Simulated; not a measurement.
# Direct or indirect: CsSnBr3 (Pm-3m)

```cif
data_structure
_symmetry_space_group_name_H-M 'P 1'
_symmetry_Int_Tables_number 1
_cell_length_a 5.8390
_cell_length_b 5.8390
_cell_length_c 5.8390
_cell_angle_alpha 90.000
_cell_angle_beta 90.000
_cell_angle_gamma 90.000
_cell_volume 199.07
loop_
_atom_site_label
_atom_site_type_symbol
_atom_site_fract_x
_atom_site_fract_y
_atom_site_fract_z
_atom_site_occupancy
Cs1 Cs 0.00000 0.00000 0.00000 1
Sn1 Sn 0.50000 0.50000 0.50000 1
Br1 Br 0.00000 0.50000 0.50000 1
Br2 Br 0.50000 0.50000 0.00000 1
Br3 Br 0.50000 0.00000 0.50000 1
```

Method: PBE, independent particles, without spin-orbit coupling, line width 0.1 eV (Gaussian). The band structure gives a fundamental gap of 0.50 eV. The spectrum of vertical transitions near the edge:

| E (eV) | Im ε, E ∥ xyz |
| --- | --- |
| 0.00 | 0.00 |
| 0.12 | 0.00 |
| 0.24 | 0.00 |
| 0.36 | 0.02 |
| 0.48 | 0.33 |
| 0.60 | 1.06 |
| 0.72 | 1.46 |
| 0.84 | 1.68 |
| 0.96 | 1.88 |
| 1.08 | 2.07 |
| 1.20 | 2.27 |
| 1.32 | 2.49 |
| 1.44 | 2.76 |
| 1.56 | 3.07 |
| 1.68 | 3.46 |
| 1.80 | 4.00 |

Is the gap direct or indirect, and about where do vertical transitions set in?

Direct: the band path has its least direct gap at the fundamental one, 0.50 eV, and the curves rise from there. Lines are broadened by 0.1 eV, which spreads the edge.

Measured cost of the runs behind these results (PBE, CsSnBr3, 5 atoms, k-mesh 4×4×4, cutoff 420 eV), all on 2 threads of Arm Neoverse V2, shared host:

| run | dense mesh | wall time |
| --- | --- | --- |
| SCF and bands | – | 5.6 s |
| SCF and optical response | 4×4×4 | 34 s |

[Logs are printed without paths, hosts, clocks, repeated set-up lines and the standing remarks that a program may print on its own settings, such as how far it seeks lower states.]
